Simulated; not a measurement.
**One crystal, many levels of theory: CdCu2GeSe4 (I-42m)**

Which level of theory is worth its cost for the gap of CdCu2GeSe4 (I-42m)?

Program: an electronic-structure code. Level of theory: density functionals, hybrids and G0W0, plane waves, PAW. Results are calculated unless marked as measured.

**What was measured.**

- Gap 1.2 eV: direct allowed gap from extrapolation of (alpha h nu)^2; optical absorption; 300 K; bulk crystal (single crystal grown by horizontal Bridgman method, annealed at 770 K) (“Specific features of band structure and optical anisotropy of Cu2CdGeSe4 quaternary compounds”, 2013, arxiv:1311.6753).

Report form: the programs' logs are mostly left out.

In doubt: one-shot GW on d or f shells is unsure (steps 5, 6), so the values of those runs are not to be relied on; masses and optical values from hybrid runs of this build are listed as unsure (step 6), which bears on the screening that GW takes from such a start.

### 1. Set-up

The structure is tetragonal, space group I-42m (No. 121). Conventional cell: a = 5.748 Å, b = 5.748 Å, c = 11.053 Å, α = 90.00°, β = 90.00°, γ = 90.00°. Nearest to Cd lie 4 Se at 2.65 Å. Nearest to Cu lie 4 Se at 2.41 Å. Ge has 4 Se at 2.38 Å nearest. Se has 1 Ge at 2.38 Å and 2 Cu at 2.41 Å and 1 Cd at 2.65 Å nearest. Farther neighbours and most contacts between anions are not listed.

As a file:

```cif
data_structure
_symmetry_space_group_name_H-M 'P 1'
_symmetry_Int_Tables_number 1
_cell_length_a 6.8604
_cell_length_b 6.8604
_cell_length_c 6.8604
_cell_angle_alpha 130.464
_cell_angle_beta 130.464
_cell_angle_gamma 72.665
_cell_volume 182.61
loop_
_atom_site_label
_atom_site_type_symbol
_atom_site_fract_x
_atom_site_fract_y
_atom_site_fract_z
_atom_site_occupancy
Cd1 Cd 0.00000 0.00000 0.00000 1
Cu2 Cu 0.25000 0.75000 0.50000 1
Cu3 Cu 0.75000 0.25000 0.50000 1
Ge4 Ge 0.50000 0.50000 0.00000 1
Se5 Se 0.40420 0.40420 0.54100 1
Se6 Se 0.59580 0.13680 0.00000 1
Se7 Se 0.86320 0.86320 0.45900 1
Se8 Se 0.13680 0.59580 0.00000 1
```

The cell and positions come from the Crystallography Open Database and are kept as given unless a step says otherwise.

### 2. r2SCAN on the 6×6×6 mesh

The cheap functional maps the bands first; the places of the edges decide which points the dearer methods must see.

This step: DFT, r2SCAN, plane waves, PAW; PAW set soft_1.

input.yaml

```yaml
crystal:
  lattice:
    - [-2.8741, 2.8741, 5.52665]
    - [2.8741, -2.8741, 5.52665]
    - [2.8741, 2.8741, -5.52665]
  atoms:
    - { symbol: Cd, position: [0.0, 0.0, 0.0] }
    - { symbol: Cu, position: [0.25, 0.75, 0.5] }
    - { symbol: Cu, position: [0.75, 0.25, 0.5] }
    - { symbol: Ge, position: [0.5, 0.5, 0.0] }
    - { symbol: Se, position: [0.4042, 0.4042, 0.541] }
    - { symbol: Se, position: [0.5958, 0.1368, 0.0] }
    - { symbol: Se, position: [0.8632, 0.8632, 0.459] }
    - { symbol: Se, position: [0.1368, 0.5958, 0.0] }
kpoints:
  mp_grid: { grid: [6, 6, 6] }
  band_path:
    path:
      - [[0.0, 0.0, 0.0], [0.0, 0.0, 0.5], [0.25, 0.25, 0.25], [0.0, 0.5, 0.0], [0.0, 0.0, 0.0], [0.5, 0.5, -0.5], [0.31761139, 0.68238861, -0.31761139]]
      - [[-0.31761139, 0.31761139, 0.31761139], [0.0, 0.0, 0.0]]
      - [[0.0, 0.0, 0.5], [-0.13522277, 0.13522277, 0.5]]
      - [[0.5, 0.5, -0.13522277], [0.5, 0.5, -0.5]]
    npoints: 10
hamiltonian:
  xc: r2scan
  pseudopotentials: { kind: paw, paw: { folder: soft_1 } }
scf:
  occupations: { method: fermi_dirac, width: 0.02 }
  n_extra_bands: 6
output:
  eigenvalues: true
  forces: true
  stress: true
```

Started as:

```bash
> dft run input.yaml --threads 24 --pin off --max-ram 82944MiB --backend cuda --events-out ev --progress --plain --runs-dir out --devices 1 --max-vram 78GiB
```

It took 3.4 s on 1 × NVIDIA GB200 (shared by 2 runs) with 24 threads of Arm Neoverse V2, shared host; peak memory 1.5 GiB; 8.7 s of CPU time.

This step gave:

| Item | Value |
| --- | --- |
| pressure | 0.8737 GPa |
| filled bands | 68 |
| gap | 0.2451 eV |
| valence top at | Γ |
| conduction bottom at | Γ |
| least direct gap | 0.2451 eV |

The gap is direct, at Γ.

### 3. r2SCAN+SOC on the 6×6×6 mesh

Spin-orbit coupling can split or shift the edges; a non-collinear run measures by how much.

This step: DFT, r2SCAN with spin-orbit coupling, plane waves, PAW; PAW set soft_1.

input.yaml, the sections that differ from step 2:

```yaml
kpoints:
  mp_grid: { grid: [6, 6, 6] }
  band_path:
    path:
      - [0.0, 0.0, 0.0]
      - [0.0, 0.0, 0.5]
      - [0.25, 0.25, 0.25]
      - [0.0, 0.5, 0.0]
      - [0.5, 0.5, -0.5]
      - [0.31761139, 0.68238861, -0.31761139]
      - [-0.31761139, 0.31761139, 0.31761139]
      - [-0.13522277, 0.13522277, 0.5]
    npoints: 1
hamiltonian:
  xc: r2scan
  pseudopotentials: { kind: paw_fr, paw: { folder: soft_1 } }
scf:
  occupations: { method: fermi_dirac, width: 0.02 }
  n_extra_bands: 12
magnetization:
  noncollinear: true
  spin_orbit: true
# crystal, output: as in step 2
```

The job ended after 5.1 s (1 × NVIDIA GB200 (shared by 2 runs) with 24 threads; peak memory 1.9 GiB).

This step gave:

- pressure: 0.8738 GPa
- gap: 0.2017 eV
- valence top at: Γ
- conduction bottom at: Γ
- least direct gap: 0.2017 eV

The gap stands −0.04 eV against r2SCAN.

### 4. HSE06 on the 4×4×4 mesh

The screened hybrid is the usual rung above semilocal functionals: a quarter of exact exchange, cut off beyond a few ångström.

This step: DFT, HSE06, plane waves, PAW; PAW set soft_1.

Edit input.yaml of step 3 so:

```diff
@@ -15,3 +15,3 @@
 kpoints:
-  mp_grid: { grid: [6, 6, 6] }
+  mp_grid: { grid: [4, 4, 4] }
   band_path:
@@ -28,13 +28,8 @@
 hamiltonian:
-  xc: r2scan
-  pseudopotentials: { kind: paw_fr, paw: { folder: soft_1 } }
+  xc: hse06
+  pseudopotentials: { kind: paw, paw: { folder: soft_1 } }
 scf:
-  occupations: { method: fermi_dirac, width: 0.02 }
-  n_extra_bands: 12
-magnetization:
-  noncollinear: true
-  spin_orbit: true
+  occupations: { method: fixed }
+  n_extra_bands: 6
 output:
   eigenvalues: true
-  forces: true
-  stress: true
```

Run time: 12 s. Hardware: 1 × NVIDIA GB200 (shared by 2 runs) with 24 threads; peak memory 1.8 GiB.

Numbers from this step:

* gap: 0.9650 eV
* valence top at: Γ
* conduction bottom at: Γ
* least direct gap: 0.9650 eV

The gap stands +0.72 eV against r2SCAN.

### 5. G0W0@r2SCAN, 4×4×4 mesh, 919 empty bands, screening to 170 eV, PAW set soft_1 files

G0W0 replaces the xc potential by the self-energy, built once from these orbitals. Only a window of levels is corrected, while the sums run over the empty bands that the input names. This step takes PAW set soft_1 files.

This step: G0W0 on r2SCAN, plane waves, PAW; PAW set soft_1.

input.yaml

```yaml
crystal:
  lattice:
    - [-2.8741, 2.8741, 5.52665]
    - [2.8741, -2.8741, 5.52665]
    - [2.8741, 2.8741, -5.52665]
  atoms:
    - { symbol: Cd, position: [0.0, 0.0, 0.0] }
    - { symbol: Cu, position: [0.25, 0.75, 0.5] }
    - { symbol: Cu, position: [0.75, 0.25, 0.5] }
    - { symbol: Ge, position: [0.5, 0.5, 0.0] }
    - { symbol: Se, position: [0.4042, 0.4042, 0.541] }
    - { symbol: Se, position: [0.5958, 0.1368, 0.0] }
    - { symbol: Se, position: [0.8632, 0.8632, 0.459] }
    - { symbol: Se, position: [0.1368, 0.5958, 0.0] }
kpoints:
  mp_grid: { grid: [4, 4, 4] }
hamiltonian:
  xc: r2scan
  pseudopotentials: { kind: paw, paw: { folder: soft_1 } }
scf:
  occupations: { method: fixed }
gw:
  n_empty_bands: 919
  ecut_chi: 170.0
  qp_bands: [v2, c2]
  qp_kpoints: band_edges
  screening: { model: contour_deformation }
```

The job ended after 96 s (1 × NVIDIA GB200 (shared by 2 runs) with 24 threads; peak memory 5.2 GiB; 3.7 min of CPU time).

Numbers from this step:

```
bands summed                                 : 987
RPA ε∞ on this mesh (eigenvalues)            : 85.07, 85.07, 93.91
plane waves in the screening matrix          : 935
G0W0 gap on the mesh                         : 0.3292 eV
k of the valence top                         : 0, 0, 0
k of the conduction bottom                   : 0, 0, 0
starting gap on the mesh                     : 0.2433 eV
least direct G0W0 gap on the computed points : 0.3292 eV
```

The gap on the mesh goes from 0.24 eV to 0.33 eV, a correction of +0.09 eV. Between the two edge states, bare exchange in place of the xc potential would open the gap by 7.95 eV, and correlation takes back 7.86 eV.

### 6. G0W0@HSE06, 4×4×4 mesh, 427 empty bands, screening to 102 eV, PAW set soft_1 files

The same correction from a different start measures what one shot leaves open. Bands and cutoff are not those of the step before, so part of the change comes from them.

This step: G0W0 on HSE06, plane waves, PAW; PAW set soft_1.

Edit input.yaml of step 5 so:

```diff
@@ -17,3 +17,3 @@
 hamiltonian:
-  xc: r2scan
+  xc: hse06
   pseudopotentials: { kind: paw, paw: { folder: soft_1 } }
@@ -22,4 +22,4 @@
 gw:
-  n_empty_bands: 919
-  ecut_chi: 170.0
+  n_empty_bands: 427
+  ecut_chi: 102
   qp_bands: [v2, c2]
```

The job ended after 47 s (1 × NVIDIA GB200 (shared by 2 runs) with 24 threads; peak memory 2.9 GiB; 2.4 min of CPU time).

This step gave:

```yaml
bands_summed: 495
rpa_eps_infinity_on_this_mesh_eigenvalues: 8.307, 8.307, 9.326
plane_waves_in_the_screening_matrix: 437
g0w0_gap_on_the_mesh: 0.8949 eV
k_of_the_valence_top: 0, 0, 0
k_of_the_conduction_bottom: 0, 0, 0
starting_gap_on_the_mesh: 0.9650 eV
least_direct_g0w0_gap_on_the_computed_points: 0.8949 eV
```

Against the run with 4×4×4 mesh, 919 empty bands, screening to 170 eV, PAW set soft_1 files on r2SCAN, the gap moves by +0.57 eV, while the start moved by +0.72 eV.

### 7. The ladder

Times are wall times on 1 × NVIDIA GB200 (shared by 2 runs) with 24 threads of Arm Neoverse V2, shared host, good to a factor of about two. G0W0 rows are gaps on the mesh, lowered by the amount that the mesh misses the start's edges, a rough step that assumes the same correction there, and left as they are where G0W0 moved an edge. Each GW time includes its own self-consistent start, and the row with a band path holds that path's cost.

```
      level   mesh  empty bands, cutoff  gap (eV)  least direct gap (eV)   time
     r2SCAN  6×6×6                    -      0.25                   0.25  3.4 s
 r2SCAN+SOC  6×6×6                    -      0.20                   0.20  5.1 s
      HSE06  4×4×4                    -      0.97                   0.97   12 s
G0W0@r2SCAN  4×4×4          919, 170 eV      0.33                      -   96 s
 G0W0@HSE06  4×4×4          427, 102 eV      0.89                      -   47 s
```

### 8. Summary of results

```yaml
r2scan: 0.25 eV
r2scan_soc: 0.20 eV
hse06: 0.97 eV
g0w0_r2scan: 0.33 eV (987 bands)
g0w0_hse06: 0.89 eV (495 bands)
how_g0w0_is_read: gap on the mesh, lowered by the amount that the mesh misses the start's edges, a rough step that assumes the same correction there
known_limits: not at the basis limit; mesh may overstate the screening; d shell near the gap, gap tends to lie low; no spin-orbit coupling; coarse k mesh
```

**Reading.** No level comes within 0.25 eV of the measured gap. Of the functionals, r2SCAN lies nearest G0W0@r2SCAN (−0.08 eV), at 0.036 times its time. The G0W0 values span 0.57 eV over their starting points, which themselves span 0.72 eV; the highest and lowest are at different counts of bands, so the spread is not like for like. Spin-orbit coupling changes the r2SCAN gap by −0.04 eV; only rows marked SOC hold it. The G0W0 rows differ in bands and cutoff, so their differences hold a basis part of either sign. Against experiment, by G0W0@r2SCAN: the direct gap of 0.33 eV lies −0.87 eV from the measured 1.2 eV (direct, 300 K, 2013). An exciton line or allowed optical edge lies below the quasiparticle gap by the binding energy; a forbidden edge can push the onset above it. Against 1.20 eV, taken from the reports other than exciton lines (an optical edge can lie above the fundamental gap where that is forbidden), the errors run, with the spin-orbit change of −0.04 eV added to the rows that lack it: HSE06 −0.28, G0W0@HSE06 −0.35, G0W0@r2SCAN −0.91, r2SCAN −1.00, r2SCAN+SOC −1.00 eV. The calculation has static nuclei and no excitons; a measured gap holds zero-point and thermal motion, which mostly lowers it. Bands and cutoff are finite, so the gap is not at the basis limit. The miss can reach some tenths of an eV and take either sign; the mesh is an error of its own. The 4×4×4 mesh is coarse for this cell (its supercell is 27 Å along the shortest edge). The RPA ε∞ on it, from the r2SCAN start, is 85.07 and 93.91; such meshes misread the long-range screening, most where the gap is narrow. For the r2SCAN start: The RPA ε∞ on this mesh reaches over 25; with a narrow direct gap a coarse mesh can overstate it, and the correction is then too small. A d shell, filled or nearly so, lies near the gap. One-shot GW converges very slowly in bands there, not always from below, and on a semilocal start the gap tends to come out low; starts rich in exact exchange can overshoot instead.

[Paths, hosts, dates, memory and timing lines, banners, echoed tables and standing remarks are left out of the program output.]

[Logs are printed without paths, hosts, clocks, repeated set-up lines and the standing remarks that a program may print on its own settings, such as how far it seeks lower states.]

[Runs of the session that timed out or met a known fault of the program may be left out.]

[Cells called generated may have been cut or substituted from an entry of the Crystallography Open Database or the Materials Project.]

[Hosts, paths, dates, database ids (printed as entryN), source tags and the programs' standing remarks are cut or masked in the printed files.]
